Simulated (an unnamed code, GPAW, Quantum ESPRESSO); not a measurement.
# Angle-resolved view of monolayer TlI, part 2 of 3

How far below the vacuum do the levels of monolayer TlI lie, and where along the normal do they sit? Spin–orbit coupling is left out of the bands unless a step names it.

unnamed code, Quantum ESPRESSO 7.5 and GPAW 26.7.0; DFT, LDA, plane-wave PAW, default files, scalar-relativistic (the session's first sound run).

So far, gap on the k-mesh (eV): step 2 (the crystal that the slab is cut from) 2.04.

## 4. Layer-resolved bands, DOS and potential

The main run: bands along the zone's path, the projected DOS and the planar potential.

The input, input.yaml:

```yaml
crystal:
  lattice:
    - [5.24, 0.0, 0.0]
    - [0.0, 4.57, 0.0]
    - [0.0, 0.0, 18.66928]
  atoms:
    - { symbol: Tl, position: [0.25, 0.0, 0.587569483] }
    - { symbol: I, position: [0.75, 0.5, 0.5796369565] }
    - { symbol: I, position: [0.25, 0.0, 0.4203630435] }
    - { symbol: Tl, position: [0.75, 0.5, 0.412430517] }
kpoints:
  mp_grid: { grid: [6, 6, 1] }
scf:
  occupations: { method: fermi_dirac, width: 0.02 }
  n_extra_bands: 10
hamiltonian:
  xc: lda
  pseudopotentials: { kind: paw }
output:
  forces: true
  write_potential: true
  volumetric_format: []
  efg: { contact_densities: true }
  dos:
    projected: true
    de: 0.05
    e_range: [-30, 12]
    method: { smearing: { sigma: 0.12, scheme: gaussian } }
  eigenstates:
    kpoints:
      - [0.5, 0.0, 0.0]
      - [0.45833333, 0.0, 0.0]
      - [0.41666667, 0.0, 0.0]
      - [0.375, 0.0, 0.0]
      - [0.33333333, 0.0, 0.0]
      - [0.29166667, 0.0, 0.0]
      # [... 40 more points ...]
      - [0.5, 0.08333333, 0.0]
      - [0.5, 0.04166667, 0.0]
    e_range: [-8.0, 6.0]
    unfold:
      supercell_matrix: [[1, 0, 0], [0, 1, 0], [0, 0, 1]]
      layers:
        axis: 3
        edges: [0.198175, 0.461284, 0.538716, 0.548853, 0.801825]
```

Command:

```bash
$ dft run input.yaml --threads 4 --pin off --max-ram 12288MiB --backend cpu --events-out ev --progress --plain --runs-dir out
```

The job ended after 11 s (4 threads of Intel Xeon Platinum 8488C (Sapphire Rapids), shared host; peak memory 1.1 GiB).

This step gave:

| Item | Value |
| --- | --- |
| free energy | -37006.5890 eV |
| share of occupied states in no projected shell | 0.0017 of the occupied states in the window |
| ionisation potential, upper face | 5.351 eV |
| upper vacuum level less the lowest empty level (Kohn–Sham affinity) | 3.326 eV |
| ionisation potential, lower face | 5.351 eV |
| gap on the path | 2.025 eV |

A(k,E), total over k along the path and E. Zero: valence-band maximum.

Values in eV⁻¹, 12 rows by 16 columns, each cell a mean:
```
0.3 1.1 2.7 4.8 4.6 2.0 0.7 0.1 0.1 0.2 2.0 2.9 3.0 1.8 0.3 0.2
2.6 3.2 2.8 1.4 1.4 3.2 2.1 1.5 1.8 3.2 2.9 3.4 3.2 3.0 3.5 2.8
2.2 2.1 1.3 0.9 0.9 1.4 2.8 2.3 1.9 1.5 1.1 0.1 0.1 0.9 1.9 2.2
0.7 0.2 0.1 0.1 0.1 0.1 0.7 1.8 1.8 0.8 0.1 0.0 0.0 0.1 0.1 0.5
0.1 0.1 0.1 0.1 0.1 0.1 0.1 0.1 0.1 0.1 0.0 0.0 0.0 0.0 0.1 0.1
1.8 1.2 0.3 0.3 0.3 0.3 0.5 1.0 0.8 0.2 0.1 0.1 0.1 0.1 1.0 1.9
2.9 3.3 3.4 3.0 2.7 2.9 3.2 3.6 3.8 3.3 2.1 1.8 1.8 2.6 3.0 2.9
0.8 1.1 1.8 2.3 2.6 2.3 1.9 0.9 1.0 2.1 2.8 2.0 2.1 2.6 1.6 0.8
0.1 0.1 0.1 0.1 0.1 0.1 0.1 0.1 0.1 0.1 0.7 1.8 1.7 0.3 0.1 0.1
0.1 0.1 0.3 0.9 1.0 0.8 0.2 0.1 0.1 0.1 0.4 1.3 1.0 0.2 0.1 0.1
1.7 1.7 1.5 0.9 0.8 1.1 1.7 1.7 1.8 1.7 1.5 0.6 0.9 1.7 1.7 1.7
0.1 0.1 0.0 0.0 0.0 0.0 0.0 0.1 0.1 0.0 0.0 0.0 0.0 0.0 0.1 0.1
```
Columns: k along the path (Å⁻¹) from 0 to 2.57 (not evenly spaced); rows upwards: E (eV) from -6.65 to 5.77.

A(k,E), top over k along the path and E. Zero: valence-band maximum.

Ten even steps from '_' (0.01 eV⁻¹) to '@' (2.15 eV⁻¹), each cell a mean:
```
____..::::++######==::..______________::##%%**%%++..________
______::==######%%++--______________..==..::----==**::______
..--**%%**--::::::****++--::..____--##++**@@%%##==++@@**--..
@@##++::::..______..--++====++++##%%--====..__..====::++%%@@
..::--==::........::--++++++++++--..==::__________..==++::..
++==::____......______..==::......==..__________________==++
__________________________--++++==__________________________
____________________________________________________________
____________________________________________________________
..________________________________________________________..
++++==::________________..::----..____________________==++++
++++++####++++++++++++++++==----++++==::..........==++::--++
======++==++**++++++++****%%@@@@%%****++========++**++%%**==
__..::::==++========++++==::____::++====++******++--++::____
____________..::::..________________::++==::..--++--________
________________________________________..====--____________
____________________________________________________________
____________..::::..______________________....______________
______..--==------======--::......--==++++======++--..______
==++==--::____________..::--======::..____________::==++++==
____________________________________________________________
____________________________________________________________
```
Columns: k along the path (Å⁻¹) from 0 to 2.57 (not evenly spaced); rows upwards: E (eV) from -6.65 to 5.77.

A(k,E), middle over k along the path and E. Zero: valence-band maximum.

Ten even steps from '_' (0.00 eV⁻¹) to '@' (1.08 eV⁻¹), each cell a mean:
```
________..==++++++--..________________::##@@@@%%--__________
______..::++**####==::______________..--....::::----..______
__::==++==::::..::++==--::::______::++==++####**--==++==::__
**==--..::..______..::--::::====++++::--==..__..====::--++**
....--==::........::--==--------::__--::____________--==..__
==--::________________..--..____..--..__________________--==
__________________________::------__________________________
____________________________________________________________
____________________________________________________________
____________________________________________________________
----::..__________________..::::______________________::----
------======----------------::::------::::......::----..::--
**++++==------::------==++%%@@@@%%**++==++++++++++++**%%%%##
..::--==++++======++++++==::....::==--::::....::::--==::....
____________..::::..________________..==--....::==--________
________________________________________..--==::____________
____________________________________________________________
____________..::....________________________..______________
______..::----------==--::........::--============--________
======--::____________..::::------..______________..--====--
____________________________________________________________
____________________________________________________________
```
Columns: k along the path (Å⁻¹) from 0 to 2.57 (not evenly spaced); rows upwards: E (eV) from -6.65 to 5.77.

Peaks of A(k,E) at the labelled points: for each region the eleven nearest the zero at most, each over 6 % of that point's highest, and the highest may be left out; weight and spread sum the levels within three half widths or 0.3 eV, so near peaks share levels. Peaks of the spectral function, the first 40 of 96 rows:

```csv
point,weight on,E (eV),A (1/eV),weight near the peak,rms spread of levels (eV)
X,total,-5.37,7.926,2,0
X,total,-1.45,8.096,2,0
X,total,-0.83,8.149,2,0
X,total,-0.01,7.972,2,0
X,total,2.73,8.03,2,0
X,total,3.73,8.605,4,0.143
X,total,4.01,8.567,4,0.143
X,top,-5.37,3.075,0.776,0
X,top,-1.45,2.684,0.66,0
X,top,-0.83,3.326,0.819,0
X,top,-0.01,3.24,0.813,0
X,top,2.73,3.129,0.779,0
X,top,3.73,3.448,1.615,0.143
X,top,4.01,3.482,1.615,0.143
X,middle,-5.37,1.242,0.313,0
X,middle,-1.45,2.167,0.542,0
X,middle,-0.83,0.94,0.225,0
X,middle,-0.01,0.972,0.243,0
X,middle,2.73,1.274,0.318,0
X,middle,3.73,1.104,0.513,0.143
X,middle,4.01,1.097,0.513,0.143
Γ,total,-4.75,4.094,1,0
Γ,total,-4.33,4.108,1,0
Γ,total,-2.21,4.742,2,0.091
Γ,total,-2.05,4.824,2,0.091
Γ,total,-1.47,7.143,2,0.031
Γ,total,-0.89,4.365,1,0
Γ,total,-0.53,4.214,1,0
Γ,total,3.01,4.031,1,0
Γ,total,4.57,4.265,1,0
Γ,total,5.15,10.66,4,0.07
Γ,total,5.81,8.988,3,0.062
Γ,top,-4.75,1.525,0.372,0
Γ,top,-4.33,1.568,0.382,0
Γ,top,-2.21,1.813,0.733,0.091
Γ,top,-2.05,1.706,0.733,0.091
Γ,top,-1.47,2.953,0.831,0.031
Γ,top,-0.89,1.86,0.431,0
Γ,top,-0.53,1.501,0.352,0
Γ,top,3.01,1.551,0.385,0
```

The DOS has structure finer than the step of the table below, so its rows give means over 1 eV, whole bins alone (the curve runs from -13.7 to 5.73 eV). Peaks (eV: height): total -11.7: 15.2, -10.1: 79.2; Tl 5d -10.1: 78.5; I 5p -5.0: 1.54, -1.7: 5.61, -1.2: 6.88, -0.5: 5.19; Tl 6s -4.9: 5.29, -0.5: 1.36; I 5s -11.7: 12.9.

The DOS by E, zero at the valence-band maximum; means over each step; values in states/eV/cell:

```csv
E (eV),total,Tl 5d,I 5p,Tl 6s,I 5s,Tl 6p
-13,0,0,0,0,0,0
-12,3.74,0.225,0.00410,0.0584,3.19,0.261
-11,0.259,0.0193,2.2e-4,0.00157,0.221,0.0177
-10,20.0,19.7,0.0555,0.00317,0.227,0.0189
-9,1.0e-4,9.3e-5,0,0,0,0
-8,0,0,0,0,0,0
-7,0,0,0,0,0,0
-6,0.0188,0,0.00517,0.0133,1.8e-4,8.2e-5
-5,3.80,0.00534,0.814,2.84,0.0762,0.0601
-4,0.180,1.4e-4,0.0247,0.141,0.0112,0.00287
-3,0.458,0.00120,0.306,0.00640,4.1e-4,0.142
-2,4.19,0.0195,3.21,0.102,0.00767,0.831
-1,5.95,0.0270,4.91,0.463,0.0111,0.510
0,1.40,0.00369,1.02,0.289,0.00351,0.0785
1,0,0,0,0,0,0
2,0.218,0,0.00838,0.00216,0.0158,0.182
3,2.97,8.9e-4,0.147,0.0301,0.155,2.52
4,5.07,0.00225,0.629,0.0247,0.0547,4.07
5,3.75,0.00100,0.655,0.00806,0.0123,2.48
```

This run's widths, added to any smearing of the DOS itself: Gaussian 0.15 eV, Lorentzian 0.1 eV plus 0.08 an eV of depth. The intensity by binding energy, zero at the valence-band maximum; values in % of the maximum within 13 eV:

```csv
binding energy (eV),21.2 eV,60 eV,150 eV,1486.7 eV,5414.7 eV
-1.0,1.18,0.197,0.312,0.351,0.393
-0.5,2.22,0.228,0.431,0.510,0.584
0.0,11.2,0.363,1.37,1.80,2.19
0.5,69.2,1.13,7.09,9.80,11.9
1.0,76.1,1.30,7.07,10.1,11.7
1.5,87.5,1.52,7.75,11.3,12.9
2.0,53.8,1.12,4.94,7.14,8.31
2.5,22.6,0.714,2.33,3.24,3.82
3.0,6.54,0.537,1.10,1.34,1.58
3.5,2.66,0.552,0.940,1.00,1.24
4.0,2.90,0.649,1.34,1.37,1.88
4.5,8.44,0.874,3.40,3.41,5.45
5.0,15.8,1.14,5.42,5.60,9.11
5.5,5.87,1.15,2.66,2.73,3.93
6.0,1.73,1.35,1.83,1.82,2.17
6.5,0.858,1.72,2.00,1.97,2.15
7.0,0.540,2.31,2.53,2.49,2.61
7.5,0.382,3.27,3.47,3.42,3.52
8.0,0.290,4.97,5.18,5.11,5.21
8.5,0.230,8.41,8.65,8.56,8.66
9.0,-,16.9,17.2,17.1,17.2
9.5,-,43.8,44.0,43.9,44.0
10.0,-,97.8,97.8,97.8,97.8
10.5,-,56.8,57.9,57.4,57.8
11.0,-,21.5,25.3,23.4,24.8
11.5,-,11.5,20.6,16.1,19.5
12.0,-,6.94,14.6,10.9,13.7
12.5,-,4.12,7.28,5.73,6.91
13.0,-,2.73,4.18,3.48,4.02
13.5,-,1.96,2.77,2.37,2.68
```

Maxima picked by a test of local sharpness, so broad peaks and shoulders can be missing; peaks within 0.45 eV of a curve's cut are left out. Valence peaks, by row:

```csv
photon energy (eV),binding energy (eV),height (% of the maximum within 13 eV),main shell,its share (%)
21.2,4.949,16.22,I 5p,79.21
21.2,1.249,100,I 5p,96.06
21.2,0.5492,71.39,I 5p,95.91
60,10.05,100,Tl 5d,99.86
150,10.05,100,Tl 5d,98.07
150,4.899,5.611,Tl 6s,58.24
150,1.249,8.985,I 5p,86.98
150,0.5492,7.256,I 5p,76.78
1487,10.05,100,Tl 5d,98.89
1487,4.899,5.769,Tl 6s,53.49
1487,1.249,13.05,I 5p,90.26
1487,0.5492,10.06,I 5p,83.42
5415,10.05,100,Tl 5d,98.23
5415,4.899,9.457,Tl 6s,68.22
5415,1.249,14.86,I 5p,86.46
5415,0.5492,12.22,I 5p,74.96
```

From the valence-band maximum. Planar mean, electrostatic potential against z:

z (Å), planar mean, electrostatic potential (eV) and a bar from the least value:
```
        0       5.35 ##############################
        1       5.35 ##############################
        2       5.35 ##############################
        3       5.35 ##############################
        4       5.35 ##############################
        5       5.33 ##############################
        6       5.02 #############################
        7      -0.76 ############
        8      -4.54 ##
        9       3.58 #########################
       10       0.97 #################
       11      -5.09 
       12       2.99 #######################
       13       5.23 ##############################
       14       5.34 ##############################
       15       5.35 ##############################
       16       5.35 ##############################
       17       5.35 ##############################
       18       5.35 ##############################
```

Broadened DOS, unweighted empty DOS against E, zero at the valence-band maximum; read off at these points:

```csv
E (eV),"broadened DOS, unweighted empty DOS (states/eV/cell)"
-0.97,0
-0.77,0
-0.67,0
-0.47,0
-0.27,0
-0.17,0
0.03,0
0.23,0
0.33,0
0.53,0
0.63,0
0.83,0
1.03,0
1.13,2.5e-5
1.33,6.7e-4
1.53,0.00852
1.63,0.0231
1.83,0.0988
2.03,0.234
2.13,0.324
2.33,0.681
2.53,1.42
2.63,1.87
2.83,2.76
3.03,3.43
3.13,3.54
3.33,3.25
3.53,3.23
3.63,3.69
3.83,5.20
3.93,5.75
4.03,5.94
4.13,5.81
4.33,5.25
4.43,5.06
4.63,4.70
4.83,4.07
4.93,3.73
5.13,3.31
```

Recipe: projected DOS times atomic cross section and asymmetry factor (linear light, 0° from the polarisation), occupied states only, Fermi edge at 77 K, a Lorentzian width of 0.1 eV growing by 0.08 eV per eV of binding energy, and a resolution of 0.15 eV. Each atom is damped by exp[−depth/(λ cos θ)], θ = 30° from the normal, λ from the universal curve. Curves are cut 10 eV under the photon energy, above any shell that the free atom's threshold puts out of reach, or at the lower edge of the window: 9 eV at 21.2 eV, 13.7 eV at 60 eV, 13.7 eV at 150 eV, 13.7 eV at 1486.7 eV and 13.7 eV at 5414.7 eV. Matrix elements of the solid and inelastic losses aren't modelled, nor non-dipole terms, which matter above 3 keV.

How the area divides among the shells (%):

```csv
shell,21.2 eV,60 eV,150 eV,1486.7 eV,5414.7 eV
Tl 6s,2.4,0.1,2.6,2.5,4.8
Tl 6p,4.6,0.2,0.2,0.5,1.0
Tl 5d,0.0,97.7,78.9,79.8,73.8
I 5s,0.0,0.9,10.7,5.7,8.7
I 5p,92.9,1.1,7.6,11.5,11.6
```

Regions along c: top from 10.2 to 15.0 Å, middle from 8.6 to 10.1 Å. The middle region lies between layers and holds no atom.

States with weight above 0.08 nearest the zero at X of the zone, within the window kept, -5.4 to 5.9 eV (levels that the program groups as degenerate share a row):

```csv
E (eV),"weight, total","weight, top","weight, middle"
-5.38,2.00,0.78,0.31
-1.45,2.00,0.66,0.54
-0.82,2.00,0.82,0.23
0.00,2.00,0.81,0.24
2.74,2.00,0.78,0.32
3.73,2.00,0.80,0.26
4.02,2.00,0.81,0.26
```

States with weight above 0.08 nearest the zero at Γ of the zone, within the window kept, -5.4 to 5.9 eV (levels that the program groups as degenerate share a row):

```csv
E (eV),"weight, total","weight, top","weight, middle"
-4.74,1.00,0.37,0.19
-4.34,1.00,0.38,0.17
-2.22,1.00,0.39,0.15
-2.04,1.00,0.34,0.25
-1.51,1.00,0.44,0.07
-1.44,1.00,0.39,0.14
-0.89,1.00,0.43,0.07
-0.54,1.00,0.35,0.22
3.01,1.00,0.39,0.17
4.58,1.00,0.36,0.11
```

States with weight above 0.08 nearest the zero at Y of the zone, within the window kept, -5.4 to 5.9 eV (levels that the program groups as degenerate share a row):

```csv
E (eV),"weight, total","weight, top","weight, middle"
-5.09,2.00,0.77,0.32
-1.39,2.00,0.67,0.52
-1.21,2.00,0.82,0.23
-0.41,2.00,0.80,0.27
2.10,2.00,0.81,0.26
3.15,2.00,0.82,0.25
3.93,2.00,0.77,0.31
```

States with weight above 0.08 nearest the zero at S of the zone, within the window kept, -5.4 to 5.9 eV (levels that the program groups as degenerate share a row):

```csv
E (eV),"weight, total","weight, top","weight, middle"
-4.53,2.00,0.76,0.35
-2.84,2.00,0.76,0.33
-1.98,2.00,0.88,0.12
-1.09,2.00,0.69,0.49
4.33,2.00,0.74,0.38
4.67,2.00,0.81,0.26
5.63,2.00,0.67,0.56
```

The largest force component on a free atom is 0.070 eV/Å. The relaxation held a dispersion term that this run leaves out, so the two needn't agree; the term doesn't enter the levels.

[end of part 2 of 3]

[Logs are printed without paths, hosts, clocks, repeated set-up lines and the standing remarks that a program may print on its own settings, such as how far it seeks lower states.]

[Hosts, paths, dates, database ids (printed as entryN), source tags and the programs' standing remarks are cut or masked in the printed files.]

[Maps of the electrostatic potential energy from the unnamed code leave out the sawtooth potential of an applied field or a dipole correction, so their vacuum need not be flat; work functions include it.]
